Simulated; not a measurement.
**Charge state +1 of Ta_Ga in GaN (P6_3mc)**

One charge state (+1) of a substitutional impurity in GaN (P6_3mc), run in a cell of 72 host atoms with 1 Ga taken out and 1 Ta put in.

Calculated with an electronic-structure code; plane-wave PAW DFT, r2SCAN; relaxation and single points of a defect supercell at fixed charge in a uniform background.

## Step 1: Starting point

The cell holds 72 atoms: 35 Ga, 36 N and 1 Ta. Its edges and angles: a = 9.550 Å, b = 9.550 Å, c = 10.368 Å, α = 90.0°, β = 90.0°, γ = 120.0°. It derives from GaN (space group P6_3mc). Nearest the centre at fractional (0.444, 0.556, 0.500): Ta34 at 0.00 Å, N11 at 1.95 Å, N43 at 1.95 Å, N35 at 1.95 Å, N40 at 1.95 Å, Ga9 at 3.18 Å, Ga13 at 3.18 Å, Ga41 at 3.18 Å. The cell carries charge +1.

Structure file:

```xyz
72
Lattice="9.5498 0.0000 0.0000 -4.7749 8.2704 0.0000 0.0000 0.0000 10.3677" Properties=species:S:1:pos:R:3 pbc="T T T"
Ga    1.5916    0.9189    2.5873
Ga    0.0000    1.8379    5.1792
N     1.5916    0.9189    4.5405
N     0.0000    1.8379    1.9486
Ga    1.5916    0.9189    7.7711
Ga    0.0000    1.8379   10.3630
N     1.5916    0.9189    9.7243
N     0.0000    1.8379    7.1324
Ga    0.0000    3.6757    2.5873
Ga   -1.5916    4.5947    5.1792
N     0.0000    3.6757    4.5405
N    -1.5916    4.5947    1.9486
Ga    0.0000    3.6757    7.7711
Ga   -1.5916    4.5947   10.3630
N     0.0000    3.6757    9.7243
N    -1.5916    4.5947    7.1324
Ga   -1.5916    6.4325    2.5873
Ga   -3.1833    7.3515    5.1792
N    -1.5916    6.4325    4.5405
N    -3.1833    7.3515    1.9486
Ga   -1.5916    6.4325    7.7711
Ga   -3.1833    7.3515   10.3630
N    -1.5916    6.4325    9.7243
N    -3.1833    7.3515    7.1324
Ga    4.7749    0.9189    2.5873
Ga    3.1833    1.8379    5.1792
N     4.7749    0.9189    4.5405
N     3.1833    1.8379    1.9486
Ga    4.7749    0.9189    7.7711
Ga    3.1833    1.8379   10.3630
N     4.7749    0.9189    9.7243
N     3.1833    1.8379    7.1324
Ga    3.1833    3.6757    2.5873
Ta    1.5916    4.5947    5.1792
N     3.1833    3.6757    4.5405
N     1.5916    4.5947    1.9486
Ga    3.1833    3.6757    7.7711
Ga    1.5916    4.5947   10.3630
N     3.1833    3.6757    9.7243
N     1.5916    4.5947    7.1324
Ga    1.5916    6.4325    2.5873
Ga    0.0000    7.3515    5.1792
N     1.5916    6.4325    4.5405
N     0.0000    7.3515    1.9486
Ga    1.5916    6.4325    7.7711
Ga    0.0000    7.3515   10.3630
N     1.5916    6.4325    9.7243
N     0.0000    7.3515    7.1324
Ga    7.9582    0.9189    2.5873
Ga    6.3665    1.8379    5.1792
N     7.9582    0.9189    4.5405
N     6.3665    1.8379    1.9486
Ga    7.9582    0.9189    7.7711
Ga    6.3665    1.8379   10.3630
N     7.9582    0.9189    9.7243
N     6.3665    1.8379    7.1324
Ga    6.3665    3.6757    2.5873
Ga    4.7749    4.5947    5.1792
N     6.3665    3.6757    4.5405
N     4.7749    4.5947    1.9486
Ga    6.3665    3.6757    7.7711
Ga    4.7749    4.5947   10.3630
N     6.3665    3.6757    9.7243
N     4.7749    4.5947    7.1324
Ga    4.7749    6.4325    2.5873
Ga    3.1833    7.3515    5.1792
N     4.7749    6.4325    4.5405
N     3.1833    7.3515    1.9486
Ga    4.7749    6.4325    7.7711
Ga    3.1833    7.3515   10.3630
N     4.7749    6.4325    9.7243
N     3.1833    7.3515    7.1324
```

Known beforehand: the electronic dielectric constant, (5.83, 5.83, 6.02), and the static one, (10.10, 10.10, 11.19), computed on the host (DFPT, PBEsol, on the r2SCAN cell), and a cell off the functional's own equilibrium shifts the ionic part.

The cell's shortest repeat is 9.5 Å.

Spin is on, and the cell's moment is fixed at 1 μB.

## Step 2: Relaxing the atoms, r2SCAN

Each atom starts 0.05 Å or so off its site in a random direction: a symmetric start keeps its symmetry, and would miss off-centre moves and Jahn–Teller distortions. Forces are taken at one point at (¼, ¼, ¼). The cell holds 1 electron fewer than the neutral one, with a uniform background that keeps it neutral on the whole. The electron count is odd, so at least one spin is unpaired; this run locks the moment at 1 μB.

File qp1_M1.relax/input.yaml:

```yaml
crystal:
  lattice:
    - [3.18327254, 0.0, 0.0]
    - [-1.59163627, 2.75679489, 0.0]
    - [0.0, 0.0, 5.18383161]
  atoms:
    - { symbol: Ga, position: [0.66666667, 0.33333333, 0.49910624] }
    - { symbol: Ga, position: [0.33333333, 0.66666667, 0.99910624] }
    - { symbol: "N", position: [0.66666667, 0.33333333, 0.87589376] }
    - { symbol: "N", position: [0.33333333, 0.66666667, 0.37589376] }
  supercell: [3, 3, 2]
  defects: [{ substitution: { at: 33, symbol: Ta } }]
total_charge: 1
basis:
  ecutwfc: 500
  xc_grid: 2
hamiltonian:
  xc: r2scan
  pseudopotentials: { kind: paw, paw: { folder: soft_1 } }
kpoints:
  mp_grid: { grid: [1, 1, 1], shift: [0.25, 0.25, 0.25] }
magnetization:
  spin_polarized: true
  initial_magnetization: 1
  spin_locking: { lock_magnetization: hard }
scf:
  occupations: { method: fixed }
  max_iter: 100
output:
  forces: true
  charged_corrections: { epsilon: [5.83, 5.83, 6.02], static_epsilon: [10.1, 10.1, 11.19] }
relax:
  f_tol: 0.02
  max_steps: 80
  random_displacement: { amplitude: 0.05, seed: 4934 }
checkpoint:
  write: "../qp1_M1.relax.run"
  compress: false
  write_wavefunctions: true
  write_every: 100000
```

Command:

```bash
dft run input.yaml --threads 4 --pin off --max-ram 15073MiB --backend cpu --events-out ev --progress --plain --runs-dir out
```

Numbers of over 12 decimals in the logs are rounded to 6 here.

The log of the run:

```text
[... repeated set-up lines and file paths are left out, and long positions are rounded to six places ...]
Warning: This run holds its total moment fixed (magnetization.spin_locking.lock_magnetization: hard) and mixes its density by anderson or broyden (scf.mixing.algorithm, typed or taken by auto). [...]
Engine: dft, aarch64-unknown-linux-gnu
Pseudopotentials: kind: paw
Pseudopotential: Ga, paw, valence charge 13, recommended cutoff 500 eV (meta_gga), soft_1/Ga.paw
Pseudopotential: N, paw, valence charge 5, recommended cutoff 500 eV (meta_gga), soft_1/N.paw
Pseudopotential: Ta, paw, valence charge 13, recommended cutoff 500 eV (meta_gga), soft_1/Ta.paw
Functional definition: r2SCAN
  parameter k0 = 0.174
  parameter k1 = 0.065
  parameter a1 = 4.9479
  exchange = r2scan_x(k0 = k0, k1 = k1, a1 = a1)
  correlation = r2scan_c
Crystal: 72 atoms, lattice volume = 818.845 Å³
Basis set: ecut = 500 eV, 20899 PW (Γ), exchange–correlation on 144×144×160 points (8 copies of the dense FFT grid, shifted against one another)
Bands: 396, of which v1, the nominal top of the filled ones, is band 324 counted from 1 (323 counted from 0)
Symmetry: 1 space group operations
k-points: 1
Non-local potential: Ga, projectors of the file, l = 0: 2, l = 1: 2, l = 2: 3, l = 3: 1
Non-local potential: N, projectors of the file, l = 0: 2, l = 1: 2, l = 2: 1
Non-local potential: Ta, projectors of the file, l = 0: 3, l = 1: 2, l = 2: 2, l = 3: 1
PAW form: soft (Blöchl's): semilocal exchange-correlation on the pseudo side does not see the compensation charge
PAW frozen core: Ga, regenerated for the run's functional (the file was generated under x = pbe(κ = 0.804, μ = 0.219515), c = pbe(β = 0.066725))
PAW frozen core: N, regenerated for the run's functional (the file was generated under x = pbe(κ = 0.804, μ = 0.219515), c = pbe(β = 0.066725))
PAW frozen core: Ta, regenerated for the run's functional (the file was generated under x = pbe(κ = 0.804, μ = 0.219515), c = pbe(β = 0.066725))
PAW one-centre angular grid: Ga, 590 points (default); XC on 160 Gauss nodes
PAW one-centre angular grid: N, 302 points (default); XC on 160 Gauss nodes
PAW one-centre angular grid: Ta, 590 points (default); XC on 160 Gauss nodes
Initial density: superposition of atomic densities (chi_scale 0.1, normalization cell, long waves kept (reshape's long-wave potential 0.15 eV rms))
Starting moments: Σ|m| = 1 μB on 72 of 72 sites
Initial wavefunctions: pseudopotential atomic-orbital guess
Functional: x = r2scan, c = r2scan; τ floored in thin density (d = 2e-4 eV/Å³)
SCF iter   1: F=—  HF=-156533.630919 eV  |F-HF|=—  |Δ(HF+E_count)|=         —  Δρ=6.08e-2 (↑5.92e-2 ↓6.08e-2)  dr2=9.21e1  dr2_τ=2.63e0  dr2_m=2.23e-1  M=1.000 μB ∫|m|=1.059 μB  β_m=1.20  ethr=3.10e-3  ⟨swp⟩=4.0  Hψ=2095  notcnv=0  defer=138
preconditioner: auto → Resta (q_TF=auto, 2.623 Å⁻¹)  ε∞=4.4  [insulator: Δε(μ)=0.126 eV  Ē_g=17.721 eV  n_scr=236 (ndim 8)  ℏωp=32.8 eV  f_vac=0.000  ε∞_Penn≈4.4]
spin=Collinear: Resta preconditioning applied to the charge; magnetization (m = ρ↑ − ρ↓) channel mixes plain (no charge-response kernel on spin).
SCF iter   2: F=—  HF=-156518.028906 eV  |F-HF|=—  |Δ(HF+E_count)|=    1.56e1  Δρ=3.82e-2 (↑3.82e-2 ↓3.79e-2)  dr2=3.35e1  dr2_τ=1.41e-1  dr2_m=2.66e-3  M=1.000 μB ∫|m|=1.158 μB  β_m=1.20  ethr=3.10e-3  ⟨swp⟩=2.5  Hψ=1526  notcnv=0  defer=129  κ⁻¹=1.0e0(r=1)
SCF iter   3: F=—  HF=-156514.964071 eV  |F-HF|=—  |Δ(HF+E_count)|=    3.06e0  Δρ=1.74e-2 (↑1.69e-2 ↓1.74e-2)  dr2=5.42e0  dr2_τ=3.25e-2  dr2_m=3.49e-3  M=1.000 μB ∫|m|=1.133 μB  β_m=1.20  ethr=3.10e-3  ⟨swp⟩=2.0  Hψ=1188  notcnv=0  defer=130  κ⁻¹=8.1e-2(r=2)
SCF iter   4: F=—  HF=-156514.820011 eV  |F-HF|=—  |Δ(HF+E_count)|=   1.44e-1  Δρ=9.29e-3 (↑9.29e-3 ↓9.12e-3)  dr2=1.59e0  dr2_τ=1.56e-2  dr2_m=9.63e-4  M=1.000 μB ∫|m|=1.131 μB  β_m=1.20  ethr=8.38e-4  ⟨swp⟩=2.0  Hψ=768  notcnv=0  defer=141  κ⁻¹=1.1e-2(r=3)
SCF iter   5: F=—  HF=-156514.730797 eV  |F-HF|=—  |Δ(HF+E_count)|=   8.92e-2  Δρ=2.40e-3 (↑2.40e-3 ↓2.23e-3)  dr2=1.29e-1  dr2_τ=8.56e-4  dr2_m=1.07e-3  M=1.000 μB ∫|m|=1.137 μB  β_m=1.20  ethr=2.46e-4  ⟨swp⟩=2.5  Hψ=1155  notcnv=0  defer=141  κ⁻¹=6.3e-4(r=4)
SCF iter   6: F=—  HF=-156514.773418 eV  |F-HF|=—  |Δ(HF+E_count)|=   4.26e-2  Δρ=1.78e-3 (↑1.55e-3 ↓1.78e-3)  dr2=4.47e-2  dr2_τ=2.45e-4  dr2_m=4.44e-4  M=1.000 μB ∫|m|=1.137 μB  β_m=1.20  ethr=2.00e-5  ⟨swp⟩=2.5  Hψ=1078  notcnv=0  defer=141  κ⁻¹=4.3e-4(r=5)
SCF iter   7: F=—  HF=-156514.797007 eV  |F-HF|=—  |Δ(HF+E_count)|=   2.36e-2  Δρ=9.01e-4 (↑9.01e-4 ↓8.61e-4)  dr2=1.25e-2  dr2_τ=6.41e-5  dr2_m=3.88e-5  M=1.000 μB ∫|m|=1.134 μB  β_m=1.20  ethr=6.91e-6  ⟨swp⟩=3.0  Hψ=1308  notcnv=0  defer=141  κ⁻¹=6.5e-5(r=6)
SCF iter   8: F=—  HF=-156514.800439 eV  |F-HF|=—  |Δ(HF+E_count)|=   3.43e-3  Δρ=2.70e-4 (↑2.70e-4 ↓2.43e-4)  dr2=1.44e-3  dr2_τ=1.23e-5  dr2_m=2.39e-5  M=1.000 μB ∫|m|=1.132 μB  β_m=1.20  ethr=1.93e-6  ⟨swp⟩=2.0  Hψ=1409  notcnv=0  defer=141  κ⁻¹=1.6e-5(r=7)
SCF iter   9: F=—  HF=-156514.800957 eV  |F-HF|=—  |Δ(HF+E_count)|=   5.18e-4  Δρ=1.53e-4 (↑1.53e-4 ↓1.45e-4)  dr2=4.24e-4  dr2_τ=2.44e-6  dr2_m=2.28e-6  M=1.000 μB ∫|m|=1.133 μB  β_m=1.20  ethr=2.23e-7  ⟨swp⟩=2.0  Hψ=1317  notcnv=0  defer=139  κ⁻¹=3.4e-6(r=8)
SCF iter  10: F=—  HF=-156514.801181 eV  |F-HF|=—  |Δ(HF+E_count)|=   2.24e-4  Δρ=8.41e-5 (↑6.65e-5 ↓8.41e-5)  dr2=1.04e-4  dr2_τ=9.75e-7  dr2_m=2.23e-6  M=1.000 μB ∫|m|=1.134 μB  β_m=1.20  ethr=6.55e-8  ⟨swp⟩=2.0  Hψ=1279  notcnv=0  defer=140  κ⁻¹=2.8e-6(r=8)
SCF iter  11: F=—  HF=-156514.801291 eV  |F-HF|=—  |Δ(HF+E_count)|=   1.09e-4  Δρ=4.13e-5 (↑4.13e-5 ↓3.16e-5)  dr2=1.48e-5  dr2_τ=7.35e-7  dr2_m=3.57e-6  M=1.000 μB ∫|m|=1.133 μB  β_m=1.20  ethr=1.61e-8  ⟨swp⟩=2.5  Hψ=1280  notcnv=0  defer=141  κ⁻¹=6.8e-6(r=8)
SCF iter  12: F=—  HF=-156514.801302 eV  |F-HF|=—  |Δ(HF+E_count)|=   1.17e-5  Δρ=4.21e-5 (↑4.21e-5 ↓2.29e-5)  dr2=1.39e-5  dr2_τ=3.88e-7  dr2_m=1.88e-6  M=1.000 μB ∫|m|=1.133 μB  β_m=1.20  ethr=1.55e-9  ⟨swp⟩=4.0  Hψ=2096  notcnv=0  κ⁻¹=1.5e-6(r=8)
SCF iter  13: F=—  HF=-156514.801302 eV  |F-HF|=—  |Δ(HF+E_count)|=   1.34e-7  Δρ=3.33e-5 (↑3.33e-5 ↓2.18e-5)  dr2=9.85e-6  dr2_τ=1.89e-7  dr2_m=7.63e-7  M=1.000 μB ∫|m|=1.133 μB  β_m=1.20  ethr=1.55e-9  ⟨swp⟩=2.0  Hψ=2402  notcnv=0  κ⁻¹=1.1e-5(r=8)
SCF iter  14: F=-156514.801316 eV  HF=-156514.801307 eV  |F-HF|=8.68e-6  |Δ(HF+E_count)|=   4.60e-6  Δρ=1.86e-5 (↑1.77e-5 ↓1.86e-5)  dr2=3.58e-6  dr2_τ=3.19e-8  dr2_m=1.04e-8  M=1.000 μB ∫|m|=1.133 μB  ethr=1.52e-9  ⟨swp⟩=4.0  Hψ=2419  notcnv=0
SCF 1 converged in 14 iterations: F = -156514.801316 eV  dr2 = 3.58e-6
[...]
SCF iter   5: F=—  HF=-156516.751952 eV  |F-HF|=—  |Δ(HF+E_count)|=   1.40e-9  Δρ=7.21e-6 (↑4.99e-6 ↓7.21e-6)  dr2=8.58e-7  dr2_τ=8.64e-9  dr2_m=1.65e-8  M=1.000 μB ∫|m|=1.133 μB  β_m=1.20  ethr=6.58e-10  ⟨swp⟩=2.0  Hψ=1308  notcnv=0  defer=130  κ⁻¹=1.2e-3(r=4)
SCF iter   6: F=—  HF=-156516.751952 eV  |F-HF|=—  |Δ(HF+E_count)|=   2.59e-7  Δρ=3.55e-6 (↑3.55e-6 ↓2.19e-6)  dr2=8.09e-8  dr2_τ=5.96e-9  dr2_m=2.81e-8  M=1.000 μB ∫|m|=1.133 μB  β_m=1.20  ethr=1.55e-11  ⟨swp⟩=2.0  Hψ=2733  notcnv=0  κ⁻¹=6.3e-4(r=5)
SCF iter   7: F=—  HF=-156516.751952 eV  |F-HF|=—  |Δ(HF+E_count)|=   1.01e-7  Δρ=3.13e-6 (↑3.13e-6 ↓1.43e-6)  dr2=7.41e-8  dr2_τ=2.33e-9  dr2_m=1.06e-8  M=1.000 μB ∫|m|=1.133 μB  β_m=1.20  ethr=1.25e-11  ⟨swp⟩=4.0  Hψ=2096  notcnv=0  κ⁻¹=1.0e-4(r=6)
SCF iter   8: F=—  HF=-156516.751952 eV  |F-HF|=—  |Δ(HF+E_count)|=   1.90e-8  Δρ=1.39e-6 (↑1.39e-6 ↓1.04e-6)  dr2=2.92e-8  dr2_τ=3.61e-10  dr2_m=1.02e-9  M=1.000 μB ∫|m|=1.133 μB  β_m=1.20  ethr=1.15e-11  ⟨swp⟩=4.0  Hψ=2096  notcnv=0  κ⁻¹=5.6e-5(r=7)
SCF iter   9: F=—  HF=-156516.751952 eV  |F-HF|=—  |Δ(HF+E_count)|=   1.51e-9  Δρ=7.32e-7 (↑7.32e-7 ↓5.30e-7)  dr2=8.49e-9  dr2_τ=1.64e-10  dr2_m=8.64e-10  M=1.000 μB ∫|m|=1.133 μB  β_m=1.20  ethr=4.51e-12  ⟨swp⟩=4.0  Hψ=2091  notcnv=0  κ⁻¹=2.2e-5(r=8)
SCF iter  10: F=-156516.751952 eV  HF=-156516.751952 eV  |F-HF|=1.46e-10  |Δ(HF+E_count)|=   4.80e-9  Δρ=3.25e-7 (↑3.25e-7 ↓1.93e-7)  dr2=1.12e-9  dr2_τ=3.70e-11  dr2_m=1.93e-10  M=1.000 μB ∫|m|=1.133 μB  ethr=1.31e-12  ⟨swp⟩=3.0  Hψ=1775  notcnv=0
SCF 8 converged in 10 iterations: F = -156516.751952 eV  dr2 = 1.12e-9
relax step   8: F+E_penalty+E_count = -156516.75195202 eV  Δ(F+E_penalty+E_count) = -8.692e-5 eV  max|allowed force component| = 8.118e-3 eV/Å  Δτ_max = 0.0012 Å  (10 SCF iters, accepted)
NSCF: frozen V_eff on 1 k-points
the band table was solved once a step of the walk had ended and its energy, with any forces and stress, was formed, with the checks that follow a solve (3006 applications of the Hamiltonian). They found nothing against the state; [...]
iter 1 solved again at ethr=1.00e-12 eV; its pass at ethr=3.10e-3 eV (dr2=1.14e-9 eV) is discarded
SCF iter   1: F=—  HF=-156516.751952 eV  |F-HF|=—  |Δ(HF+E_count)|=         —  Δρ=3.26e-7 (↑3.26e-7 ↓1.93e-7)  dr2=1.11e-9  dr2_τ=3.70e-11  dr2_m=1.94e-10  M=1.000 μB ∫|m|=1.133 μB  β_m=1.20  ethr=1.00e-12  ⟨swp⟩=2.0  Hψ=2847  notcnv=0
SCF iter   2: F=-156516.751952 eV  HF=-156516.751952 eV  |F-HF|=1.16e-10  |Δ(HF+E_count)|=  6.40e-10  Δρ=3.52e-7 (↑3.52e-7 ↓1.58e-7)  dr2=1.38e-9  dr2_τ=2.00e-11  dr2_m=1.04e-10  M=1.000 μB ∫|m|=1.133 μB  ethr=1.00e-12  ⟨swp⟩=2.5  Hψ=1416  notcnv=0
SCF 9 converged in 2 iterations: F = -156516.751952 eV  dr2 = 1.38e-9
NSCF: frozen V_eff on 1 k-points
the band table was solved once a step of the walk had ended and its energy, with any forces and stress, was formed, with the checks that follow a solve (2226 applications of the Hamiltonian). They found nothing against the state; [...]
SCF converged after 2 iterations
Stability not checked: this state was not tested for a lower state beside it, because the mixer in use, unlike msr1, does not test its closes by its own steps (another_mixer; see scf.mixing.algorithm and scf.lower_state_search)
Magnetization: 1.0000 μB (324.0000 up, 323.0000 down)
Absolute magnetization: 1.1318 μB (∫|ρ↑−ρ↓|, with the PAW one-centre terms)
Spin contamination: 0.0043 ħ² per cell (⟨S²⟩ above its minimum at these occupations)
Per-site moments (μB) at R_I (Å): [(8.665771877657361e-5, 0.800385), (0.000257386, 0.795440), (0.000275946, 0.800414), [... 69 left out ...]
Free energy (F): -156516.751952 eV
Harris-Foulkes:  -156516.751952 eV  (|F-HF|=1.16e-10)
Internal energy: -156516.751952 eV  (E = F + TS)
E sigma→0 (E₀):  -156516.751952 eV
Fermi energy:    12.499577 (↑ 12.499577, ↓ 9.319718) eV
--- Per-component energies (eV) ---
  E_band       = -621.936812
  E_kinetic    = 8933.716523
  E_local      = -50342.773420  (includes V_loc(G=0)·N_el)
  E_nonlocal   = -1831.365898
  E_hartree    = 31759.598419
  E_xc         = -4412.584698
  E_vxc        = -5233.782880  (∫ρ·V_xc dr)
  E_paw        = -83413.125926  (= ΣΔE_a)
  E_vpaw       = -15951.037339  (= ΣTr[D̂ρ^β])
  E_aug_tail   = 0.000895  (compensation charges beyond the density's cutoff)
  E_vtau       = 284.108515  (kinetic-family band-sum trace: ∫τ·v_τ [+ j·A + Jᵃ·Aᵃ] dr)
  E_ewald      = -57185.539689
  E_core_change = -24.678157  (= ΣΔE_core)
  E_smearing   = -0.000000  (= −TS)
  E_closure    = 0.000000  (closes the sum)
  E_deformation_potential = 18.322559  (in the stress; not in F)
  Σ components = -156516.751952   (vs F -156516.751952, Δ=0.00e0)
--- Forces (eV/Å), atoms counted from 1 ---
  atom   1  Ga    -0.00056457     0.00003493     0.00095696
  atom   2  Ga    -0.00046411     0.00164341     0.00113738
  [... 6 atoms left out ...]
  atom   9  Ga    -0.00065820     0.00006710     0.00114552
  [... 1 atom left out ...]
  atom  11  N     -0.00011855    -0.00414603    -0.00321830
  [... 1 atom left out ...]
  atom  13  Ga     0.00296689     0.00212850    -0.00276760
  [... 19 atoms left out ...]
  atom  33  Ga     0.00089488    -0.00036959     0.00085975
  atom  34  Ta     0.00287156     0.00815013    -0.00505922
  atom  35  N     -0.00506633    -0.00373781    -0.00202100
  [... 4 atoms left out ...]
  atom  40  N      0.00008121     0.00034764     0.00816314
  atom  41  Ga     0.00022783    -0.00109560    -0.00312458
  [... 1 atom left out ...]
  atom  43  N     -0.00053186    -0.00293270     0.00333121
  [... 1 atom left out ...]
  atom  45  Ga     0.00018567    -0.00276162    -0.00071753
  [... 27 atoms left out ...]
  max |Σ_I F_I| component: 4.23e-3 eV/Å
--- Charged-cell corrections in eV (Makov–Payne, q = +1.000 e, ε = [10.100, 10.100, 11.190]) ---
  F (periodic)     = -156516.751952  (uncorrected; the corrections below are reported, never added to it)
  E_corr1          = +0.209877  (monopole, q²α_M/2ε̄L, of the cell on which ε is isotropic)
  F Makov-Payne    = -156516.542075  (F + E_corr1; no measured alignment; for a localised charge, not one spread in a band: unchecked)
  no potential alignment in this run, which stands beside a crystal: run the host's input off dft write-host-input, and read the two finished runs by dft place-levels (neither reads a slab, a wire or a sheet, whose cell leaves a vacuum)
--- Band table (eV) ---
  k-point 0 ↑: bands = ["-58.9479", "-25.1746", "-25.0366", "-25.0230", [... 388 left out ...] "18.6899", "18.7434", "18.8021", "18.8638"]
  k-point 0 ↓: bands = ["-58.6058", "-25.0262", "-24.3469", "-24.3150", [... 388 left out ...] "18.6992", "18.7650", "18.8138", "18.8842"]
--- Relaxed structure (8 steps of the walk, 7 accepted, 0 SCFs on fresh bases) ---
  F+E_penalty+E_count = -156516.75195202 eV   max|allowed force component| = 8.118e-3 eV/Å
  atoms:
    - { symbol: Ga, position: [0.222128, 0.111503, 0.248878] }
    - { symbol: Ga, position: [0.107561, 0.220092, 0.500031] }
    [... 6 atoms left out ...]
    - { symbol: Ga, position: [0.218037, 0.443317, 0.244374] }
    [... 1 atom left out ...]
    - { symbol: N, position: [0.215561, 0.445547, 0.434522] }
    [... 1 atom left out ...]
    - { symbol: Ga, position: [0.221225, 0.443017, 0.751116] }
    [... 19 atoms left out ...]
    - { symbol: Ga, position: [0.558045, 0.442650, 0.244189] }
    - { symbol: Ta, position: [0.447767, 0.552915, 0.489977] }
    - { symbol: N, position: [0.562118, 0.438924, 0.437026] }
    [... 4 atoms left out ...]
    - { symbol: N, position: [0.445624, 0.554450, 0.687482] }
    - { symbol: Ga, position: [0.557488, 0.782810, 0.244132] }
    [... 1 atom left out ...]
    - { symbol: N, position: [0.555397, 0.785094, 0.434094] }
    [... 1 atom left out ...]
    - { symbol: Ga, position: [0.557369, 0.779016, 0.751013] }
    [... 27 atoms left out ...]
```

Run time: 12 min. Hardware: 4 threads of Arm Neoverse V1, shared host; peak memory 5 GiB; 48 min of CPU time.

Step by step:

```tsv
step	energy less that of the first step (eV)	largest force component (eV/Å)
1	0.0000	2.0308
2	-1.5284	0.8481
3	-1.7433	1.1899
4	-1.9098	0.4506
5	-1.7845	1.8006
6	-1.9496	0.0851
7	-1.9505	0.0276
8	-1.9506	0.0081
```

Relaxation step 5 was tried and not accepted.

The atoms that moved most (Å, from the sites as typed, ahead of the random displacement, the mean shift of all atoms taken out):

```tsv
atom	dx	dy	dz	length
Ta34	0.045	-0.026	-0.095	0.108
N35	0.090	-0.050	-0.005	0.103
N43	-0.036	0.056	-0.036	0.076
N11	-0.068	0.005	-0.031	0.075
Ga58	0.059	0.017	0.023	0.065
Ga26	0.016	-0.058	0.022	0.064
Ga41	-0.005	0.037	-0.052	0.064
Ga33	0.033	-0.019	-0.051	0.064
```

The largest force component ends at 0.0081 eV/Å, within the tolerance of 0.02 eV/Å. The energy fell by 1.95 eV, counted from the randomly displaced start.

Neighbours of Ta34 at the end:

```tsv
atom	distance (Å)
N35	1.967
N11	2.006
N43	2.007
N40	2.048
N36	3.089
Ga33	3.134
Ga9	3.177
Ga41	3.180
Ga26	3.199
Ga58	3.200
Ga66	3.216
Ga2	3.216
```

(Continued in part 2 of 2.)

[Logs are printed without paths, hosts, clocks, repeated set-up lines and the standing remarks that a program may print on its own settings, such as how far it seeks lower states.]

[Hosts, paths, dates, database ids (printed as entryN), source tags and the programs' standing remarks are cut or masked in the printed files.]

[A defect's name tells the site on which it was built; relaxed atoms can leave that site.]

[For some hosts the program warned that the k-mesh of the response run may be too coarse for force constants and the static dielectric constant; such warnings are not shown here.]
